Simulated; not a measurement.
# The substitutional impurity Sb_F in MgF2 (P4_2/mnm) at charge 0

Aim: the structure, spin and electronic states of Sb_F in MgF2 (P4_2/mnm) with charge 0. The model is a cell of 72 host atoms with 1 F taken out and 1 Sb put in.

Method: plane-wave PAW DFT, PBEsol; relaxation and single points of a defect supercell.

## (1) Set-up

The cell holds 72 atoms: 24 Mg, 47 F and 1 Sb. Its edges and angles: a = 9.279 Å, b = 9.279 Å, c = 9.191 Å, α = 90.0°, β = 90.0°, γ = 90.0°. It derives from MgF2 (space group P4_2/mnm). Nearest the centre at fractional (0.402, 0.598, 0.500): Sb28 at 0.00 Å, Mg25 at 1.99 Å, Mg62 at 2.00 Å, Mg68 at 2.00 Å, F48 at 2.58 Å, F35 at 2.82 Å, F9 at 2.82 Å, F29 at 2.82 Å.

As a file:

```xyz
72
Lattice="9.2787 0.0000 0.0000 0.0000 9.2787 0.0000 0.0000 0.0000 9.1909" Properties=species:S:1:pos:R:3 pbc="T T T"
Mg    2.3197    2.3197    1.5318
Mg    0.0000    0.0000    0.0000
F     3.2315    3.2315    0.0000
F     3.7276    0.9118    1.5318
F     1.4079    1.4079    0.0000
F     0.9118    3.7276    1.5318
Mg    2.3197    2.3197    4.5955
Mg    0.0000    0.0000    3.0636
F     3.2315    3.2315    3.0636
F     3.7276    0.9118    4.5955
F     1.4079    1.4079    3.0636
F     0.9118    3.7276    4.5955
Mg    2.3197    2.3197    7.6591
Mg    0.0000    0.0000    6.1273
F     3.2315    3.2315    6.1273
F     3.7276    0.9118    7.6591
F     1.4079    1.4079    6.1273
F     0.9118    3.7276    7.6591
Mg    2.3197    6.9591    1.5318
Mg    0.0000    4.6394    0.0000
F     3.2315    7.8709    0.0000
F     3.7276    5.5512    1.5318
F     1.4079    6.0472    0.0000
F     0.9118    8.3669    1.5318
Mg    2.3197    6.9591    4.5955
Mg    0.0000    4.6394    3.0636
F     3.2315    7.8709    3.0636
Sb    3.7276    5.5512    4.5955
F     1.4079    6.0472    3.0636
F     0.9118    8.3669    4.5955
Mg    2.3197    6.9591    7.6591
Mg    0.0000    4.6394    6.1273
F     3.2315    7.8709    6.1273
F     3.7276    5.5512    7.6591
F     1.4079    6.0472    6.1273
F     0.9118    8.3669    7.6591
Mg    6.9591    2.3197    1.5318
Mg    4.6394    0.0000    0.0000
F     7.8709    3.2315    0.0000
F     8.3669    0.9118    1.5318
F     6.0472    1.4079    0.0000
F     5.5512    3.7276    1.5318
Mg    6.9591    2.3197    4.5955
Mg    4.6394    0.0000    3.0636
F     7.8709    3.2315    3.0636
F     8.3669    0.9118    4.5955
F     6.0472    1.4079    3.0636
F     5.5512    3.7276    4.5955
Mg    6.9591    2.3197    7.6591
Mg    4.6394    0.0000    6.1273
F     7.8709    3.2315    6.1273
F     8.3669    0.9118    7.6591
F     6.0472    1.4079    6.1273
F     5.5512    3.7276    7.6591
Mg    6.9591    6.9591    1.5318
Mg    4.6394    4.6394    0.0000
F     7.8709    7.8709    0.0000
F     8.3669    5.5512    1.5318
F     6.0472    6.0472    0.0000
F     5.5512    8.3669    1.5318
Mg    6.9591    6.9591    4.5955
Mg    4.6394    4.6394    3.0636
F     7.8709    7.8709    3.0636
F     8.3669    5.5512    4.5955
F     6.0472    6.0472    3.0636
F     5.5512    8.3669    4.5955
Mg    6.9591    6.9591    7.6591
Mg    4.6394    4.6394    6.1273
F     7.8709    7.8709    6.1273
F     8.3669    5.5512    7.6591
F     6.0472    6.0472    6.1273
F     5.5512    8.3669    7.6591
```

The host's dielectric constants go in as inputs: (2.03, 2.03, 2.06) for the electrons alone, (5.73, 5.73, 4.84) with the ions, from a response run on this crystal (DFPT, PBEsol) at that run's own cell.

The cell's shortest repeat is 9.2 Å.

## (2) Geometry, PBEsol

Each atom starts 0.05 Å or so off its site in a random direction: a symmetric start keeps its symmetry, and would miss off-centre moves and Jahn–Teller distortions. Forces are taken at one point at (¼, ¼, ¼).

q0.relax/input.yaml reads:

```yaml
crystal:
  lattice:
    - [4.63936861, 0.0, 0.0]
    - [0.0, 4.63936861, 0.0]
    - [0.0, 0.0, 3.06364118]
  atoms:
    - { symbol: Mg, position: [0.5, 0.5, 0.5] }
    - { symbol: Mg, position: [0.0, 0.0, 0.0] }
    - { symbol: F, position: [0.69653738, 0.69653738, 0.0] }
    - { symbol: F, position: [0.80346262, 0.19653738, 0.5] }
    - { symbol: F, position: [0.30346262, 0.30346262, 0.0] }
    - { symbol: F, position: [0.19653738, 0.80346262, 0.5] }
  supercell: [2, 2, 3]
  defects: [{ substitution: { at: 27, symbol: Sb } }]
basis:
  ecutwfc: 420
  xc_grid: 2
hamiltonian:
  xc: pbesol
  pseudopotentials: { kind: paw, paw: { folder: soft_1 }, xc_functional: pbe }
kpoints:
  mp_grid: { grid: [1, 1, 1], shift: [0.25, 0.25, 0.25] }
scf:
  occupations: { method: fixed }
  max_iter: 100
output:
  forces: true
  charged_corrections: { epsilon: [2.03, 2.03, 2.06], static_epsilon: [5.73, 5.73, 4.84] }
relax:
  f_tol: 0.02
  max_steps: 80
  random_displacement: { amplitude: 0.05, seed: 7306 }
checkpoint:
  write: "../q0.relax.run"
  compress: false
  write_wavefunctions: true
  write_every: 100000
```

Launch:

```console
> dft run input.yaml --threads 4 --pin off --max-ram 15073MiB --backend cpu --events-out ev --progress --plain --runs-dir out
```

Numbers of over 12 decimals in the logs are rounded to 6 here.

The program printed:

```text
[... repeated set-up lines and file paths are left out, and long positions are rounded to six places ...]
Engine: dft, x86_64-unknown-linux-gnu
Pseudopotentials: kind: paw
Pseudopotential: Mg, paw, valence charge 10, recommended cutoff 420 eV (normal), soft_1/Mg.paw
Pseudopotential: F, paw, valence charge 7, recommended cutoff 420 eV (normal), soft_1/F.paw
Pseudopotential: Sb, paw, valence charge 15, recommended cutoff 420 eV (normal), soft_1/Sb.paw
Functional definition: PBEsol
  exchange = pbesol_x
  correlation = pbesol_c
Crystal: 72 atoms, lattice volume = 791.292 Å³
Basis set: ecut = 420 eV, 15483 PW (Γ), exchange–correlation on 128×128×128 points (8 copies of the dense FFT grid, shifted against one another)
Bands: 364, of which v1, the nominal top of the filled ones, is band 292 counted from 1 (291 counted from 0)
Symmetry: 1 space group operations
k-points: 1
Non-local potential: Mg, projectors of the file, l = 0: 3, l = 1: 2, l = 2: 1
Non-local potential: F, projectors of the file, l = 0: 2, l = 1: 2, l = 2: 1
Non-local potential: Sb, projectors of the file, l = 0: 2, l = 1: 2, l = 2: 2, l = 3: 1
PAW form: soft (Blöchl's): semilocal exchange-correlation on the pseudo side does not see the compensation charge
PAW frozen core: Mg, regenerated for the run's functional, and the local potential with it (the file was generated under x = pbe(κ = 0.804, μ = 0.219515), c = pbe(β = 0.066725))
PAW frozen core: F, regenerated for the run's functional, and the local potential with it (the file was generated under x = pbe(κ = 0.804, μ = 0.219515), c = pbe(β = 0.066725))
PAW frozen core: Sb, regenerated for the run's functional, and the local potential with it (the file was generated under x = pbe(κ = 0.804, μ = 0.219515), c = pbe(β = 0.066725))
PAW one-centre angular grid: Mg, 110 points (default); XC on 64 Gauss nodes
PAW one-centre angular grid: F, 110 points (default); XC on 64 Gauss nodes
PAW one-centre angular grid: Sb, 590 points (default); XC on 64 Gauss nodes
Initial density: superposition of atomic densities (chi_scale 0.1, normalization cell, long waves 12 % of neutral atoms (reshape's long-wave potential 1.12 eV rms, cloud 1.98 Å wide))
Initial wavefunctions: pseudopotential atomic-orbital guess
Functional: x = pbesol(κ = 0.804, μ = 0.123457), c = pbesol(β = 0.046)
SCF iter   1: F=—  HF=-90070.583701 eV  |F-HF|=—  |Δ(HF+E_count)|=         —  Δρ=1.33e-1  dr2=1.73e2  ethr=3.10e-3  ⟨swp⟩=6.0  Hψ=1093  notcnv=0  defer=67
preconditioner: auto → Resta (q_TF=auto, 2.594 Å⁻¹)  ε∞=3.1  [insulator: Δε(μ)=0.157 eV  Ē_g=17.755 eV  n_scr=250 (ndim 8)  ℏωp=25.8 eV  f_vac=0.004  ε∞_Penn≈3.1]
SCF iter   2: F=—  HF=-90027.473464 eV  |F-HF|=—  |Δ(HF+E_count)|=    4.31e1  Δρ=5.82e-2  dr2=2.41e1  ethr=3.10e-3  ⟨swp⟩=4.0  Hψ=692  notcnv=0  defer=70
SCF iter   3: F=—  HF=-90022.139444 eV  |F-HF|=—  |Δ(HF+E_count)|=    5.33e0  Δρ=2.49e-2  dr2=5.89e0  ethr=3.10e-3  ⟨swp⟩=2.0  Hψ=564  notcnv=0  defer=67
SCF iter   4: F=—  HF=-90020.771908 eV  |F-HF|=—  |Δ(HF+E_count)|=    1.37e0  Δρ=2.02e-2  dr2=3.75e0  ethr=1.01e-3  ⟨swp⟩=3.0  Hψ=588  notcnv=0  defer=68
SCF iter   5: F=—  HF=-90020.817013 eV  |F-HF|=—  |Δ(HF+E_count)|=   4.51e-2  Δρ=9.44e-3  dr2=8.46e-1  ethr=6.42e-4  ⟨swp⟩=3.0  Hψ=537  notcnv=0  defer=70
SCF iter   6: F=—  HF=-90020.678651 eV  |F-HF|=—  |Δ(HF+E_count)|=   1.38e-1  Δρ=5.93e-3  dr2=3.73e-1  ethr=1.45e-4  ⟨swp⟩=2.0  Hψ=467  notcnv=0  defer=70
SCF iter   7: F=—  HF=-90020.622520 eV  |F-HF|=—  |Δ(HF+E_count)|=   5.61e-2  Δρ=4.64e-3  dr2=2.13e-1  ethr=6.39e-5  ⟨swp⟩=2.0  Hψ=536  notcnv=0  defer=70
SCF iter   8: F=—  HF=-90020.583489 eV  |F-HF|=—  |Δ(HF+E_count)|=   3.90e-2  Δρ=6.65e-3  dr2=4.64e-1  ethr=3.64e-5  ⟨swp⟩=3.0  Hψ=497  notcnv=0  defer=70
SCF iter   9: F=—  HF=-90020.567777 eV  |F-HF|=—  |Δ(HF+E_count)|=   1.57e-2  Δρ=4.65e-3  dr2=2.32e-1  ethr=3.64e-5  ⟨swp⟩=2.0  Hψ=298  notcnv=0  defer=70
SCF iter  10: F=—  HF=-90020.566568 eV  |F-HF|=—  |Δ(HF+E_count)|=   1.21e-3  Δρ=6.77e-3  dr2=4.75e-1  ethr=3.64e-5  ⟨swp⟩=1.0  Hψ=297  notcnv=0  defer=67
SCF iter  11: F=—  HF=-90020.569466 eV  |F-HF|=—  |Δ(HF+E_count)|=   2.90e-3  Δρ=2.37e-3  dr2=5.94e-2  ethr=3.64e-5  ⟨swp⟩=1.0  Hψ=297  notcnv=0  defer=67
SCF iter  12: F=—  HF=-90020.565737 eV  |F-HF|=—  |Δ(HF+E_count)|=   3.73e-3  Δρ=1.99e-3  dr2=4.26e-2  ethr=1.02e-5  ⟨swp⟩=1.0  Hψ=390  notcnv=0  defer=67
SCF iter  13: F=—  HF=-90020.587333 eV  |F-HF|=—  |Δ(HF+E_count)|=   2.16e-2  Δρ=1.61e-2  dr2=2.64e0  ethr=7.30e-6  ⟨swp⟩=2.0  Hψ=298  notcnv=0  defer=67  recentre
SCF iter  14: F=—  HF=-90020.566466 eV  |F-HF|=—  |Δ(HF+E_count)|=   2.09e-2  Δρ=5.19e-3  dr2=2.88e-1  ethr=7.30e-6  ⟨swp⟩=2.0  Hψ=298  notcnv=0  defer=67
SCF iter  15: F=—  HF=-90020.567620 eV  |F-HF|=—  |Δ(HF+E_count)|=   1.15e-3  Δρ=4.91e-3  dr2=2.58e-1  ethr=7.30e-6  ⟨swp⟩=1.0  Hψ=297  notcnv=0  defer=67
SCF iter  16: F=—  HF=-90020.566441 eV  |F-HF|=—  |Δ(HF+E_count)|=   1.18e-3  Δρ=2.33e-3  dr2=5.69e-2  ethr=7.30e-6  ⟨swp⟩=1.0  Hψ=297  notcnv=0  defer=67
SCF iter  17: F=—  HF=-90020.565934 eV  |F-HF|=—  |Δ(HF+E_count)|=   5.07e-4  Δρ=1.43e-3  dr2=2.09e-2  ethr=7.30e-6  ⟨swp⟩=1.0  Hψ=297  notcnv=0  defer=67
SCF iter  18: F=—  HF=-90020.565651 eV  |F-HF|=—  |Δ(HF+E_count)|=   2.83e-4  Δρ=9.53e-4  dr2=9.73e-3  ethr=3.58e-6  ⟨swp⟩=1.0  Hψ=297  notcnv=0  defer=67
SCF iter  19: F=—  HF=-90020.567396 eV  |F-HF|=—  |Δ(HF+E_count)|=   1.75e-3  Δρ=8.88e-4  dr2=8.07e-3  ethr=1.67e-6  ⟨swp⟩=1.0  Hψ=297  notcnv=0  defer=67
SCF iter  20: F=—  HF=-90020.567333 eV  |F-HF|=—  |Δ(HF+E_count)|=   6.30e-5  Δρ=3.97e-4  dr2=1.64e-3  ethr=1.38e-6  ⟨swp⟩=1.0  Hψ=297  notcnv=0  defer=67
SCF iter  21: F=—  HF=-90020.567345 eV  |F-HF|=—  |Δ(HF+E_count)|=   1.17e-5  Δρ=6.75e-4  dr2=4.68e-3  ethr=2.80e-7  ⟨swp⟩=1.0  Hψ=297  notcnv=0  defer=67  recentre
SCF iter  22: F=—  HF=-90020.567332 eV  |F-HF|=—  |Δ(HF+E_count)|=   1.32e-5  Δρ=3.48e-4  dr2=1.25e-3  ethr=2.80e-7  ⟨swp⟩=1.0  Hψ=297  notcnv=0  defer=67
SCF iter  23: F=—  HF=-90020.567325 eV  |F-HF|=—  |Δ(HF+E_count)|=   6.63e-6  Δρ=1.50e-4  dr2=2.33e-4  ethr=2.14e-7  ⟨swp⟩=1.0  Hψ=297  notcnv=0  defer=67
SCF iter  24: F=—  HF=-90020.567325 eV  |F-HF|=—  |Δ(HF+E_count)|=   4.51e-7  Δρ=1.31e-4  dr2=1.80e-4  ethr=3.99e-8  ⟨swp⟩=1.0  Hψ=297  notcnv=0  defer=67
SCF iter  25: F=—  HF=-90020.567324 eV  |F-HF|=—  |Δ(HF+E_count)|=   5.77e-7  Δρ=4.95e-5  dr2=2.57e-5  ethr=3.08e-8  ⟨swp⟩=1.0  Hψ=297  notcnv=0  defer=67
SCF iter  26: F=-90020.567321 eV  HF=-90020.567324 eV  |F-HF|=2.77e-6  |Δ(HF+E_count)|=   9.69e-8  Δρ=2.02e-5  dr2=4.26e-6  ethr=1.71e-9  ⟨swp⟩=2.0  Hψ=718  notcnv=0
SCF 1 converged in 26 iterations: F = -90020.567321 eV  dr2 = 4.26e-6
[...]
relax step  22: F+E_penalty+E_count = -90029.75980231 eV  Δ(F+E_penalty+E_count) = +6.546e-2 eV  max|allowed force component| = 4.733e-1 eV/Å  Δτ_max = 0.2000 Å  (7 SCF iters, dr2 threshold 2.99e-5 eV, rejected (line search))
relax step  23: F+E_penalty+E_count = -90029.84739581 eV  Δ(F+E_penalty+E_count) = -2.213e-2 eV  max|allowed force component| = 1.471e-1 eV/Å  Δτ_max = 0.0959 Å  (9 SCF iters, accepted)
relax step  24: F+E_penalty+E_count = -90029.85283732 eV  Δ(F+E_penalty+E_count) = -5.442e-3 eV  max|allowed force component| = 6.290e-2 eV/Å  Δτ_max = 0.0688 Å  (6 SCF iters, dr2 threshold 6.00e-6 eV, accepted)
relax step  25: F+E_penalty+E_count = -90029.85479863 eV  Δ(F+E_penalty+E_count) = -1.961e-3 eV  max|allowed force component| = 6.004e-2 eV/Å  Δτ_max = 0.0591 Å  (7 SCF iters, dr2 threshold 7.24e-7 eV, accepted)
relax step  26: F+E_penalty+E_count = -90029.85771045 eV  Δ(F+E_penalty+E_count) = -2.912e-3 eV  max|allowed force component| = 2.638e-2 eV/Å  Δτ_max = 0.0170 Å  (6 SCF iters, dr2 threshold 6.59e-7 eV, accepted)
relax step  27: F+E_penalty+E_count = -90029.85788107 eV  Δ(F+E_penalty+E_count) = -1.706e-4 eV  max|allowed force component| = 2.545e-2 eV/Å  Δτ_max = 0.0054 Å  (5 SCF iters, accepted)
relax step  28: F+E_penalty+E_count = -90029.85801257 eV  Δ(F+E_penalty+E_count) = -1.315e-4 eV  max|allowed force component| = 8.328e-3 eV/Å  Δτ_max = 0.0046 Å  (6 SCF iters, accepted)
relax step  29: F+E_penalty+E_count = -90029.85829283 eV  Δ(F+E_penalty+E_count) = -2.803e-4 eV  max|allowed force component| = 1.796e-2 eV/Å  Δτ_max = 0.0205 Å  (7 SCF iters, accepted)
relax step  30: F+E_penalty+E_count = -90029.85983369 eV  Δ(F+E_penalty+E_count) = -1.541e-3 eV  max|allowed force component| = 7.260e-2 eV/Å  Δτ_max = 0.0773 Å  (8 SCF iters, accepted)
relax step  31: F+E_penalty+E_count = -90029.87095464 eV  Δ(F+E_penalty+E_count) = -1.112e-2 eV  max|allowed force component| = 1.632e-1 eV/Å  Δτ_max = 0.1953 Å  (8 SCF iters, dr2 threshold 5.27e-6 eV, accepted)
relax step  32: F+E_penalty+E_count = -90029.88158018 eV  Δ(F+E_penalty+E_count) = -1.063e-2 eV  max|allowed force component| = 2.058e-1 eV/Å  Δτ_max = 0.1942 Å  (7 SCF iters, dr2 threshold 2.66e-5 eV, accepted)
relax step  33: F+E_penalty+E_count = -90029.90312203 eV  Δ(F+E_penalty+E_count) = -2.154e-2 eV  max|allowed force component| = 5.433e-1 eV/Å  Δτ_max = 0.1943 Å  (6 SCF iters, dr2 threshold 4.24e-5 eV, accepted)
relax step  34: F+E_penalty+E_count = -90029.95025203 eV  Δ(F+E_penalty+E_count) = -4.713e-2 eV  max|allowed force component| = 1.856e-1 eV/Å  Δτ_max = 0.1113 Å  (6 SCF iters, dr2 threshold 1.00e-4 eV, accepted)
relax step  35: F+E_penalty+E_count = -90029.94358239 eV  Δ(F+E_penalty+E_count) = +6.670e-3 eV  max|allowed force component| = 3.264e-1 eV/Å  Δτ_max = 0.1258 Å  (7 SCF iters, dr2 threshold 4.02e-6 eV, rejected (line search))
relax step  36: F+E_penalty+E_count = -90029.96866030 eV  Δ(F+E_penalty+E_count) = -1.841e-2 eV  max|allowed force component| = 8.121e-2 eV/Å  Δτ_max = 0.0611 Å  (8 SCF iters, accepted)
relax step  37: F+E_penalty+E_count = -90029.96928513 eV  Δ(F+E_penalty+E_count) = -6.248e-4 eV  max|allowed force component| = 6.792e-2 eV/Å  Δτ_max = 0.0575 Å  (7 SCF iters, dr2 threshold 7.69e-7 eV, accepted)
relax step  38: F+E_penalty+E_count = -90029.97233028 eV  Δ(F+E_penalty+E_count) = -3.045e-3 eV  max|allowed force component| = 1.889e-2 eV/Å  Δτ_max = 0.0418 Å  (6 SCF iters, dr2 threshold 8.83e-7 eV, accepted)
iter 1 solved again at ethr=8.53e-11 eV; its pass at ethr=3.10e-3 eV (dr2=4.98e-7 eV) is discarded
SCF iter   1: F=—  HF=-90029.972476 eV  |F-HF|=—  |Δ(HF+E_count)|=         —  Δρ=1.02e-5  dr2=4.98e-7  ethr=8.53e-11  ⟨swp⟩=2.0  Hψ=892  notcnv=0  defer=67
SCF iter   2: F=—  HF=-90029.972331 eV  |F-HF|=—  |Δ(HF+E_count)|=   1.45e-4  Δρ=3.12e-6  dr2=5.63e-8  ethr=1.71e-11  ⟨swp⟩=3.0  Hψ=1494  notcnv=0
SCF iter   3: F=-90029.972331 eV  HF=-90029.972331 eV  |F-HF|=7.09e-9  |Δ(HF+E_count)|=   5.24e-9  Δρ=1.57e-6  dr2=1.90e-8  ethr=9.63e-12  ⟨swp⟩=2.0  Hψ=1102  notcnv=0
SCF 39 converged in 3 iterations: F = -90029.972331 eV  dr2 = 1.90e-8
relax step  39: F+E_penalty+E_count = -90029.97233056 eV  Δ(F+E_penalty+E_count) = -2.889e-7 eV  max|allowed force component| = 1.891e-2 eV/Å  Δτ_max = 0.0000 Å  (3 SCF iters, accepted)
NSCF: frozen V_eff on 1 k-points
the band table was solved once a step of the walk had ended and its energy, with any forces and stress, was formed, with the checks that follow a solve (1524 applications of the Hamiltonian). They found nothing against the state; [...]
SCF converged after 3 iterations
Free energy (F): -90029.972331 eV
Harris-Foulkes:  -90029.972331 eV  (|F-HF|=7.09e-9)
Internal energy: -90029.972331 eV  (E = F + TS)
E sigma→0 (E₀):  -90029.972331 eV
Fermi energy:    6.949313 eV
--- Per-component energies (eV) ---
  E_band       = -9825.486316
  E_kinetic    = 11230.894094
  E_local      = -66776.171795  (includes V_loc(G=0)·N_el)
  E_nonlocal   = 9195.265894
  E_hartree    = 23441.744291
  E_xc         = -4335.388148
  E_vxc        = -5564.333258  (∫ρ·V_xc dr)
  E_paw        = -20744.081670  (= ΣΔE_a)
  E_vpaw       = -4794.660550  (= ΣTr[D̂ρ^β])
  E_aug_tail   = 0.028196  (compensation charges beyond the density's cutoff)
  E_ewald      = -42046.002548
  E_core_change = 3.739356  (= ΣΔE_core)
  E_smearing   = -0.000000  (= −TS)
  E_closure    = 0.000000  (closes the sum)
  Σ components = -90029.972331   (vs F -90029.972331, Δ=0.00e0)
--- Forces (eV/Å), atoms counted from 1 ---
  atom   1  Mg     0.00120305     0.00421078    -0.00420016
  atom   2  Mg     0.00059548     0.00201480     0.00491938
  [... 12 atoms left out ...]
  atom  15  F     -0.00052056     0.00045380    -0.00132289
  [... 9 atoms left out ...]
  atom  25  Mg    -0.00178766    -0.00077556     0.00930995
  [... 2 atoms left out ...]
  atom  28  Sb    -0.01669204     0.01890946     0.01191937
  atom  29  F     -0.00189929     0.00302202     0.00129666
  [... 3 atoms left out ...]
  atom  33  F      0.01530810     0.00152050    -0.01341573
  [... 1 atom left out ...]
  atom  35  F      0.00271488    -0.00257918    -0.00022728
  [... 12 atoms left out ...]
  atom  48  F      0.00040316    -0.00025704     0.00007638
  [... 13 atoms left out ...]
  atom  62  Mg    -0.00319282    -0.00146590    -0.00569926
  [... 5 atoms left out ...]
  atom  68  Mg     0.00024164     0.00152349     0.00755005
  [... 2 atoms left out ...]
  atom  71  F      0.01063900    -0.00132150     0.00692363
  [... 1 atom left out ...]
  max |Σ_I F_I| component: 1.20e-4 eV/Å
--- Band table (eV) ---
  k-point 0: bands = ["-68.1060", "-68.0987", "-68.0903", "-68.0800", [... 356 left out ...] "18.1540", "18.1882", "18.2456", "18.2947"]
--- Relaxed structure (39 steps of the walk, 37 accepted, 0 SCFs on fresh bases) ---
  F+E_penalty+E_count = -90029.97233056 eV   max|allowed force component| = 1.891e-2 eV/Å
  atoms:
    - { symbol: Mg, position: [0.253490, 0.246130, 0.163289] }
    - { symbol: Mg, position: [-0.000943, 0.001225, 0.003133] }
    [... 12 atoms left out ...]
    - { symbol: F, position: [0.351767, 0.349996, 0.663296] }
    [... 9 atoms left out ...]
    - { symbol: Mg, position: [0.116964, 0.712492, 0.504303] }
    [... 2 atoms left out ...]
    - { symbol: Sb, position: [0.400954, 0.719789, 0.512751] }
    - { symbol: F, position: [0.126131, 0.647845, 0.306049] }
    [... 3 atoms left out ...]
    - { symbol: F, position: [0.321539, 0.909910, 0.732702] }
    [... 1 atom left out ...]
    - { symbol: F, position: [0.125298, 0.643146, 0.699571] }
    [... 12 atoms left out ...]
    - { symbol: F, position: [0.599619, 0.391351, 0.494486] }
    [... 13 atoms left out ...]
    - { symbol: Mg, position: [0.505962, 0.491913, 0.328082] }
    [... 5 atoms left out ...]
    - { symbol: Mg, position: [0.520726, 0.481596, 0.667951] }
    [... 2 atoms left out ...]
    - { symbol: F, position: [0.679156, 0.630091, 0.670712] }
    [... 1 atom left out ...]
```

Wall time 7.9 min (4 threads of Intel Xeon Platinum 8175M at 2.50GHz (Skylake/Cascade Lake), shared host); peak memory 1.9 GiB; 28 min of CPU time.

Step by step (22 of 39):

| step | energy less that of the first step (eV) | largest force component (eV/Å) |
| --- | --- | --- |
| 1 | 0.0000 | 9.6386 |
| 3 | -7.3815 | 2.3442 |
| 5 | -8.3766 | 0.4527 |
| 6 | -8.4337 | 0.1054 |
| 8 | -8.4737 | 0.1770 |
| 10 | -8.5319 | 0.1073 |
| 12 | -8.5691 | 0.0945 |
| 14 | -8.6877 | 0.3351 |
| 15 | -8.7990 | 0.3107 |
| 17 | -8.9663 | 0.4133 |
| 19 | -9.2120 | 0.3218 |
| 21 | -9.2579 | 0.2792 |
| 23 | -9.2801 | 0.1471 |
| 25 | -9.2875 | 0.0600 |
| 26 | -9.2904 | 0.0264 |
| 28 | -9.2907 | 0.0083 |
| 30 | -9.2925 | 0.0726 |
| 32 | -9.3143 | 0.2058 |
| 34 | -9.3829 | 0.1856 |
| 35 | -9.3763 | 0.3264 |
| 37 | -9.4020 | 0.0679 |
| 39 | -9.4050 | 0.0189 |

Relaxation steps 22, 35 were tried and not accepted.

The atoms that moved most (Å, from the sites as typed, ahead of the random displacement, the mean shift of all atoms taken out):

| atom | dx | dy | dz | length |
| --- | --- | --- | --- | --- |
| Mg25 | -1.229 | -0.352 | 0.040 | 1.279 |
| Sb28 | -0.002 | 1.123 | 0.117 | 1.129 |
| F33 | -0.242 | 0.568 | 0.607 | 0.866 |
| F66 | 0.353 | 0.344 | -0.106 | 0.504 |
| F35 | -0.240 | -0.084 | 0.303 | 0.395 |
| F27 | 0.277 | -0.091 | -0.240 | 0.378 |
| F29 | -0.232 | -0.040 | -0.251 | 0.344 |
| F16 | 0.229 | 0.229 | 0.088 | 0.336 |

The largest force component ends at 0.0189 eV/Å, within the tolerance of 0.02 eV/Å. The energy fell by 9.41 eV, counted from the randomly displaced start.

Neighbours of Sb28 at the end:

| atom | distance (Å) |
| --- | --- |
| F27 | 2.200 |
| Mg25 | 2.637 |
| F33 | 2.782 |
| Mg68 | 2.856 |
| Mg62 | 2.881 |
| F34 | 2.965 |
| F66 | 2.990 |
| Mg50 | 3.069 |
| F71 | 3.076 |
| F65 | 3.084 |

Among the atoms that came to bonding distance: F27–Sb28 2.20 Å (from 2.82).

[end of part 1 of 2]

[Logs are printed without paths, hosts, clocks, repeated set-up lines and the standing remarks that a program may print on its own settings, such as how far it seeks lower states.]

[Hosts, paths, dates, database ids (printed as entryN), source tags and the programs' standing remarks are cut or masked in the printed files.]

[A defect's name tells the site on which it was built; relaxed atoms can leave that site.]

[For some hosts the program warned that the k-mesh of the response run may be too coarse for force constants and the static dielectric constant; such warnings are not shown here.]
